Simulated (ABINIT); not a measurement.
# BaLiF3 (Pm-3m): G0W0 in ABINIT against the wavefunction cutoff in GW, part 2 of 2

Wanted: the cheapest wavefunction cutoff in GW that holds the gap of BaLiF3 (Pm-3m).

ABINIT 10.8.3; LDA and many-body steps on it, plane waves. Known limits of the many-body steps: not at the basis limit; no spin-orbit coupling; coarse k mesh.

So far. Step 2 (Screening, 2×2×2 mesh, 43 bands, screening to 106.1 eV): Local fields lower ε∞ by 7 %. On a Γ-centred mesh this coarse the value itself is usually too large, while a short band sum pulls it down. Step 5 (18 Ha): The gap on the mesh goes from 6.55 eV to 10.06 eV, a correction of +3.51 eV.

## 7. 27 Ha

This step: G0W0 on LDA, plane waves, norm-conserving pseudopotentials.

Contents of run.abi:

```
acell 3*1.0 Angstrom
rprim 
  3.988581640000 0.000000000000 0.000000000000
  0.000000000000 3.988581640000 0.000000000000
  0.000000000000 0.000000000000 3.988581640000
ntypat 3
znucl 56 3 9
natom 5
typat 1 2 3 3 3
xred 
  0.000000000000 0.000000000000 0.000000000000
  0.500000000000 0.500000000000 0.500000000000
  0.000000000000 0.500000000000 0.500000000000
  0.500000000000 0.500000000000 0.000000000000
  0.500000000000 0.000000000000 0.500000000000
pp_dirpath "pseudos"
pseudos "Ba.upf, Li.upf, F.upf"
ecut 36
ngkpt 2 2 2
nshiftk 1
shiftk 0 0 0
kptopt 1
chksymbreak 0
istwfk *1
occopt 1
irdwfk 1
optdriver 4
nband 43
gwcalctyp 0
ecutsigx 27
symsigma 1
nkptgw 1
kptgw 
  0.0000000000 0.0000000000 0.0000000000
bdgw 
  15 19
ecuteps 3.9
irdscr 1
ppmodel 1
ecutwfn 27
indata_prefix "in"
outdata_prefix "out"
tmpdata_prefix "tmp"
```

The run is started by

```bash
$ OMP_NUM_THREADS=1 mpirun -n 4 abinit run.abi > log
```

Output:

```text
.Version 10.8.3 of ABINIT. v10.8.2 released Aug 2026.

 Symmetries : space group Pm -3 m (#221); Bravais cP (primitive cubic)
[... echo of the input left out ...]
== DATASET  1 ==================================================================
-   mpi_nproc: 4, omp_nthreads: 1 (-1 if OMP is not activated)

--- !DatasetInfo
iteration_state: {dtset: 1, }
dimensions: {natom: 5, nkpt: 4, mband: 43, nsppol: 1, nspinor: 1, nspden: 1, mpw: 2897, }
cutoff_energies: {ecut:  27.0, pawecutdg:  -1.0, }
[...]
17   1.789 -22.498 -29.782   5.497   0.801  -0.249 -23.929  -1.431   0.358
       18   8.340 -10.222  -4.966  -2.757   0.881  -0.135  -8.020   2.202  10.542
       19   8.340 -10.222  -4.966  -2.757   0.881  -0.135  -8.020   2.202  10.542

== END DATASET(S) ==============================================================
================================================================================

 -outvars: echo values of variables after computation  --------
           etotal      0.0000000000E+00
            nband          43
             nkpt           4
          spgroup         221
 [... the other variables as echoed above ...]

 Calculation completed.
```

It took 3.1 s on 4 MPI ranks of Arm Neoverse V1, shared host; peak memory 0.4 GiB; 12 s of CPU time.

This step gave:

```yaml
g0w0_gap_on_the_points_computed: 10.18 eV
starting_gap_on_the_mesh: 6.550 eV
k_of_the_valence_top: 0, 0, 0
k_of_the_conduction_bottom: 0, 0, 0
least_direct_g0w0_gap_on_the_computed_points: 10.18 eV
```

Against the run before, the gap moves by +0.119 eV.

## 8. Screening, 2×2×2 mesh, 43 bands, screening to 106.1 eV

This step: RPA screening on LDA, plane waves, norm-conserving pseudopotentials.

run.abi, as its differences from that of step 7:

```diff
@@ -26,16 +26,8 @@
 irdwfk 1
-optdriver 4
+optdriver 3
 nband 43
-gwcalctyp 0
-ecutsigx 27
-symsigma 1
-nkptgw 1
-kptgw 
-  0.0000000000 0.0000000000 0.0000000000
-bdgw 
-  15 19
 ecuteps 3.9
-irdscr 1
-ppmodel 1
-ecutwfn 27
+inclvkb 2
+awtr 1
+symchi 1
 indata_prefix "in"
```

Output:

```text
.Version 10.8.3 of ABINIT. v10.8.2 released Aug 2026.

 Symmetries : space group Pm -3 m (#221); Bravais cP (primitive cubic)
[... echo of the input left out ...]
== DATASET  1 ==================================================================
-   mpi_nproc: 4, omp_nthreads: 1 (-1 if OMP is not activated)

--- !DatasetInfo
iteration_state: {dtset: 1, }
dimensions: {natom: 5, nkpt: 4, mband: 43, nsppol: 1, nspinor: 1, nspden: 1, mpw: 4468, }
cutoff_energies: {ecut:  36.0, pawecutdg:  -1.0, }
[...]
--------------------------------------------------------------------------------
[... chi0 elements left out ...]
 For q-point:  0.000010 0.000020 0.000030
  dielectric constant =   2.6396
  dielectric constant without local fields =   2.8390

  Average fulfillment of the sum rule on Im[epsilon] for q-point    1 :     28.00  [%]
[... wings left out ...]
  q-point number  2        q = ( 0.500000, 0.000000, 0.000000) [r.l.u.]
--------------------------------------------------------------------------------
[... chi0 elements left out ...]
  Average fulfillment of the sum rule on Im[epsilon] for q-point    2 :     38.94  [%]

 [... 2 further q-points ...]
```

It took 5.1 s on 4 MPI ranks; peak memory 0.47 GiB; 20 s of CPU time.

This step gave:

- ε∞ with local fields, on this mesh, along the program's q direction: 2.640
- the same without local fields: 2.839
- plasma frequency: 27.18 eV
- plane waves in the screening matrix: 171

## 9. 36 Ha

This step: G0W0 on LDA, plane waves, norm-conserving pseudopotentials.

run.abi, as its differences from that of step 8:

```diff
@@ -26,8 +26,15 @@
 irdwfk 1
-optdriver 3
+optdriver 4
 nband 43
+gwcalctyp 0
+ecutsigx 36
+symsigma 1
+nkptgw 1
+kptgw 
+  0.0000000000 0.0000000000 0.0000000000
+bdgw 
+  15 19
 ecuteps 3.9
-inclvkb 2
-awtr 1
-symchi 1
+irdscr 1
+ppmodel 1
 indata_prefix "in"
```

Output:

```text
.Version 10.8.3 of ABINIT. v10.8.2 released Aug 2026.

 Symmetries : space group Pm -3 m (#221); Bravais cP (primitive cubic)
[... echo of the input left out ...]
== DATASET  1 ==================================================================
-   mpi_nproc: 4, omp_nthreads: 1 (-1 if OMP is not activated)

--- !DatasetInfo
iteration_state: {dtset: 1, }
dimensions: {natom: 5, nkpt: 4, mband: 43, nsppol: 1, nspinor: 1, nspden: 1, mpw: 4468, }
cutoff_energies: {ecut:  36.0, pawecutdg:  -1.0, }
[...]
17   1.789 -22.500 -29.824   5.502   0.801  -0.249 -23.958  -1.459   0.331
       18   8.340 -10.222  -4.967  -2.756   0.881  -0.135  -8.020   2.202  10.542
       19   8.340 -10.222  -4.967  -2.756   0.881  -0.135  -8.020   2.202  10.542

== END DATASET(S) ==============================================================
================================================================================

 -outvars: echo values of variables after computation  --------
           etotal      0.0000000000E+00
            nband          43
             nkpt           4
          spgroup         221
 [... the other variables as echoed above ...]

 Calculation completed.
```

Elapsed: 3.6 s, on 4 MPI ranks; peak memory 0.6 GiB.

Numbers from this step:

| Property | Result |
| --- | --- |
| G0W0 gap on the points computed | 10.21 eV |
| starting gap on the mesh | 6.550 eV |
| k of the valence top | 0, 0, 0 |
| k of the conduction bottom | 0, 0, 0 |
| least direct G0W0 gap on the computed points | 10.21 eV |

Against the run before, the gap moves by +0.027 eV.

## 10. Side by side

Times are wall times on 4 MPI ranks of Arm Neoverse V1, shared host, good to a factor of about two. A run's time includes the screening step that it read.

```tsv
run	mesh	bands	screening cutoff (eV)	DFT gap (eV)	gap on the mesh (eV)	direct (eV)	ε∞ used	time
10.8 Ha	2×2×2	43	106.1	6.550	9.779	9.779	2.76	6 s
18 Ha	2×2×2	43	106.1	6.550	10.065	10.065	2.67	6.8 s
27 Ha	2×2×2	43	106.1	6.550	10.184	10.184	2.64	7.2 s
36 Ha	2×2×2	43	106.1	6.550	10.211	10.211	2.64	8.7 s
```

## 11. Summary of results

```
10.8 Ha      : 9.779 eV
18 Ha        : 10.065 eV
27 Ha        : 10.184 eV
36 Ha        : 10.211 eV
known limits : not at the basis limit; no spin-orbit coupling; coarse k mesh
```

The setting moved: wavefunction cutoff in GW. From 10.8 Ha to 36 Ha the gap moves by +0.43 eV. The last step still moves it by +0.027 eV. Bands and screening cutoff are coupled, so a series along one setting does not show full convergence. The exchange cutoff follows the wavefunction cutoff here. Bands and cutoff are finite, so the gap is not at the basis limit. The miss can reach some tenths of an eV and take either sign; the mesh is an error of its own. In the G0W0 runs levels were corrected at 1 k point alone, so a gap called «on the mesh» is the least over those, and an edge elsewhere would be missed. The 2×2×2 mesh is coarse for this cell, which bears on the long-range parts of exchange and screening. This is the ideal cubic cell; many perovskites, halides above all, are cubic only on average, and local tilts or off-centring can widen the gap. The many-body steps are scalar-relativistic: spin-orbit coupling is not in them.

[Paths, hosts, dates, memory and timing lines, banners, echoed tables and standing remarks are left out of the program output.]

[Logs are printed without paths, hosts, clocks, repeated set-up lines and the standing remarks that a program may print on its own settings, such as how far it seeks lower states.]

[Runs of the session that timed out or met a known fault of the program may be left out.]

[Hosts, paths, dates, database ids (printed as entryN), source tags and the programs' standing remarks are cut or masked in the printed files.]

[G0W0 gaps are taken among the corrected bands and points alone; a level outside them can change the order at an edge.]

[Where the unnamed code stands beside ABINIT at settings called matched, ABINIT's density can come from a denser mesh and the files from another edition; pairs whose starting gaps differed by over 0.03 eV were left out, so agreement reads better than it is.]
